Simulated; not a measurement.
# BN (F-43m): lattice thermal conductivity

How well does the lattice of BN conduct heat? The starting cell is a computed one from a database.

Measurements to reproduce:
- thermal conductivity 760 W/m/K near room temperature (given in “Combining the AFLOW GIBBS and Elastic Libraries to efficiently and robustly screen thermo-mechanical properties of solids”, 2017, arXiv:1611.05714)

Main program and level: unnamed code; DFT LDA, scalar-relativistic, plane waves, PAW; PAW set soft_1.

This is a report of a sequence of runs, with most program output left out.

## (1) Starting point

The structure is cubic, space group F-43m (No. 216). Conventional cell: a = 3.626 Å, b = 3.626 Å, c = 3.626 Å, α = 90.00°, β = 90.00°, γ = 90.00°. B has 4 N at 1.57 Å nearest. Nearest to N lie 4 B at 1.57 Å. Farther neighbours and most contacts between anions are not listed.

## (2) Probe on a coarse mesh

A cheap single point shows whether the cell is a metal or an insulator and how far it is from rest; that sets the k-mesh and the occupations of what follows.

input.yaml

```yaml
crystal:
  lattice:
    - [0.0, 1.813001, 1.813001]
    - [1.813001, 0.0, 1.813001]
    - [1.813001, 1.813001, 0.0]
  atoms:
    - { symbol: B, position: [0.0, 0.0, 0.0] }
    - { symbol: "N", position: [0.75, 0.75, 0.75] }
kpoints:
  mp_grid: { grid: [8, 8, 8] }
hamiltonian:
  xc: lda
  pseudopotentials: { kind: paw, paw: { folder: soft_1 }, xc_functional: pbe }
scf:
  occupations: { method: gaussian, width: 0.1 }
  lower_state_search: "off"
output:
  forces: true
  stress: true
  eigenvalues: true
```

The run is started by

```console
$ dft run input.yaml --threads 18 --pin off --max-ram 92160MiB --backend cuda --events-out ev --progress --plain --runs-dir out
```

Wall time 1.4 s (1 × NVIDIA GB200 with 18 threads of Arm Neoverse V2, shared host); peak memory 0.98 GiB; 1.9 s of CPU time.

A gap read on the k-mesh alone can miss the band edges.

Numbers from this step:

```yaml
pressure: -14.39 GPa
gap_on_the_k_mesh: 4.345 eV
volume_per_atom: 5.959 Å³/atom
```

The start is under -14 GPa at this level and looks like an insulator or semiconductor on this mesh.

## (3) A loose first relaxation

The start is far from rest, so a relaxation with loose thresholds first brings it near the minimum.

Edit input.yaml of step 2 so:

```diff
@@ -9,3 +9,3 @@
 kpoints:
-  mp_grid: { grid: [8, 8, 8] }
+  mp_grid: { grid: [10, 10, 10] }
 hamiltonian:
@@ -20 +20,6 @@
   eigenvalues: true
+relax:
+  adjacent_minimum: "off"
+  f_tol: 0.05
+  max_steps: 80
+  cell: { stress_tol: 0.5 }
```

Run time: 2.8 s. Hardware: 1 × NVIDIA GB200 with 18 threads; peak memory 0.98 GiB; 4.5 s of CPU time.

Step by step:

```
step  energy less that of the first step (eV)  largest force component (eV/Å)  pressure (GPa)  volume (Å³)
   1                                   0.0000                          0.0000          -14.38        11.92
   2                                  -0.0182                          0.0000           -6.15        11.66
   3                                  -0.0226                          0.0000            0.30        11.47
  4*                                  -0.0208                          0.0000           -0.03        11.47
```

Relaxation steps marked * repeat the geometry before them on a plane-wave basis chosen anew for their cell, so energy and pressure can jump there.

The run keeps the 24 symmetry operations that it works with, so distortions that break them were not tested.

```
conventional cell, symmetrised  before  after  change
                         a (Å)   3.626  3.580  -1.3 %
                         b (Å)   3.626  3.580  -1.3 %
                         c (Å)   3.626  3.580  -1.3 %
              volume (Å³/atom)    5.96   5.73  -3.8 %
```

Final coordinates:

```
B N
1.0
     0.00000    1.78994    1.78994
     1.78994    0.00000    1.78994
     1.78994    1.78994    0.00000
B N
1 1
Direct
  0.00000 0.00000 0.00000
  0.75000 0.75000 0.75000
```

This step gave:

* pressure: -0.02545 GPa
* gap on the k-mesh: 4.389 eV
* volume per atom: 5.735 Å³/atom

The relaxation ends with a pressure of -0.03 GPa.

## (4) Finding the static equilibrium

The vibrations must be taken about the equilibrium of this functional, not about the starting cell, so the structure is relaxed.

input.yaml, the sections that differ from step 3:

```yaml
crystal:
  lattice:
    - [0.0, 1.78994121, 1.78994121]
    - [1.78994121, 0.0, 1.78994121]
    - [1.78994121, 1.78994121, 0.0]
  atoms:
    - { symbol: B, position: [0.0, 0.0, 0.0] }
    - { symbol: "N", position: [0.75, 0.75, 0.75] }
kpoints:
  mp_grid: { grid: [12, 12, 12] }
scf:
  occupations: { method: gaussian, width: 0.02 }
  lower_state_search: "off"
relax:
  adjacent_minimum: "off"
  f_tol: 0.005
  max_steps: 80
  cell: { stress_tol: 0.05 }
# hamiltonian, output: as in step 3
```

The job ended after 2.1 s (1 × NVIDIA GB200 with 18 threads; peak memory 0.98 GiB; 3.2 s of CPU time).

Little changed from the start: no atom moved by 0.005 Å and no cell edge by 0.1 %.

This step gave:

```yaml
pressure: -0.01863 GPa
```

## (5) Tight relaxation

The relaxation is repeated with tighter thresholds on force and stress, since phonons are sensitive to what is left; a change of mesh or smearing in the input moves the cell too.

input.yaml, the sections that differ from step 4:

```yaml
scf:
  occupations: { method: fixed }
  lower_state_search: "off"
relax:
  adjacent_minimum: "off"
  f_tol: 0.001
  max_steps: 60
  cell: { stress_tol: 0.01 }
# crystal, kpoints, hamiltonian, output: as in step 4
```

The job ended after 2 s (1 × NVIDIA GB200 with 18 threads; peak memory 1 GiB).

Little changed from the start: no atom moved by 0.005 Å and no cell edge by 0.1 %.

Numbers from this step:

| Property | Result |
| --- | --- |
| pressure | -0.008019 GPa |

The residual pressure is -0.0080 GPa, small enough for phonons.

## (6) Third-order constants on small settings

A small supercell and a short cutoff cost little, and show how far such settings carry.

input.yaml

```yaml
crystal:
  lattice:
    - [0.0, 1.7899255272, 1.7899255272]
    - [1.7899255272, 0.0, 1.7899255272]
    - [1.7899255272, 1.7899255272, 0.0]
  atoms:
    - { symbol: B, position: [0.0, 0.0, 0.0] }
    - { symbol: "N", position: [0.75, 0.75, 0.75] }
kpoints:
  mp_grid: { grid: [12, 12, 12] }
hamiltonian:
  xc: lda
  pseudopotentials: { kind: paw, paw: { folder: soft_1 }, xc_functional: pbe }
scf:
  occupations: { method: fixed }
  lower_state_search: "off"
output:
  eigenvalues: true
phonons:
  method: fd
  dielectric: true
  qmesh: [6, 6, 6]
  temperatures: { t_max: 1000, t_step: 50 }
  qpath:
    path:
      - [[0.0, 0.0, 0.0], [0.5, 0.0, 0.5], [0.5, 0.25, 0.75], [0.375, 0.375, 0.75], [0.0, 0.0, 0.0], [0.5, 0.5, 0.5], [0.625, 0.25, 0.625], [0.5, 0.25, 0.75], [0.5, 0.5, 0.5], [0.375, 0.375, 0.75]]
      - [[0.625, 0.25, 0.625], [0.5, 0.0, 0.5]]
    npoints: 10
  third_order: { supercell: [3, 3, 3], pair_cutoff: 3.118 }
  lattice_thermal_conductivity:
    qmesh: [17, 17, 17]
    temperatures: [50.0, 100.0, 150.0, 200.0, 300.0, 400.0, 500.0, 600.0, 800.0, 1000.0]
    isotope_mass_variance:
      - { species: B, variance: 0.001354 }
      - { species: "N", variance: 1.838e-05 }
```

Run time: 2 min. Hardware: 1 × NVIDIA GB200 with 18 threads; peak memory 1.5 GiB; 15 min of CPU time.

This step gave:

```
Γ frequencies                              : 0, 0, 0, 1067, 1067, 1067 cm⁻¹ (negative: imaginary)
lowest frequency on the path               : 0 cm⁻¹
zero-point energy                          : 0.3213 eV/cell
point group                                : -43m
highest frequency                          : 1296 cm⁻¹
Debye temperature from the second moment   : 1665 K
κ at 300 K (relaxation time)               : 834.6 W/m/K
κ at 300 K (full solution)                 : 913.6 W/m/K
dipole term                                : run
mean free path at half of κ                : 344 nm
share of κ above the three lowest branches : 0.002
third-order blocks                         : 842
periodic aliases dropped                   : 168
largest relative sum-rule correction       : 0.3150
displaced cells, third order               : 148
```

W/m/K. Kappa, by row:

```
T (K)  RTA xx  RTA yy  RTA zz  full xx  full yy  full zz  coherence part xx  coherence part yy  coherence part zz     ending  iterations  least Ritz value
   50    8824    8824    8824     8610     8610     8610            6.38e-5            6.38e-5            6.38e-5  converged           4             0.937
  100    6066    6066    6066     6080     6080     6080           0.004863           0.004863           0.004863  converged           5             0.857
  150    3056    3056    3056     3158     3158     3158            0.01938            0.01938            0.01938  converged           5             0.804
  200    1644    1644    1644     1736     1736     1736            0.04674            0.04674            0.04674  converged           5             0.774
  300   834.6   834.6   834.6    913.6    913.6    913.6             0.1349             0.1349             0.1349  converged           6              0.74
  400   614.2   614.2   614.2    687.5    687.5    687.5             0.2148             0.2148             0.2148  converged           6             0.716
  500   508.3   508.3   508.3    576.7    576.7    576.7             0.2614             0.2614             0.2614  converged           7             0.695
  600   440.7   440.7   440.7    504.6    504.6    504.6              0.286              0.286              0.286  converged           7             0.678
  800   353.4   353.4   353.4    409.5    409.5    409.5             0.3097             0.3097             0.3097  converged           7             0.649
 1000   296.9   296.9   296.9    346.8    346.8    346.8              0.323              0.323              0.323  converged           7             0.627
```

This rung gives 835 W/(m K) at 300 K by relaxation time, but with 54 atoms, 3 neighbour distances inside the cutoff and a 17×17×17 mesh it is a test, not the conductivity of the crystal.

[end of part 1 of 3]

[Logs are printed without paths, hosts, clocks, repeated set-up lines and the standing remarks that a program may print on its own settings, such as how far it seeks lower states.]

[Hosts, paths, dates, database ids (printed as entryN), source tags and the programs' standing remarks are cut or masked in the printed files.]

[A step with changed settings may run another functional than the one named; its input shows which.]
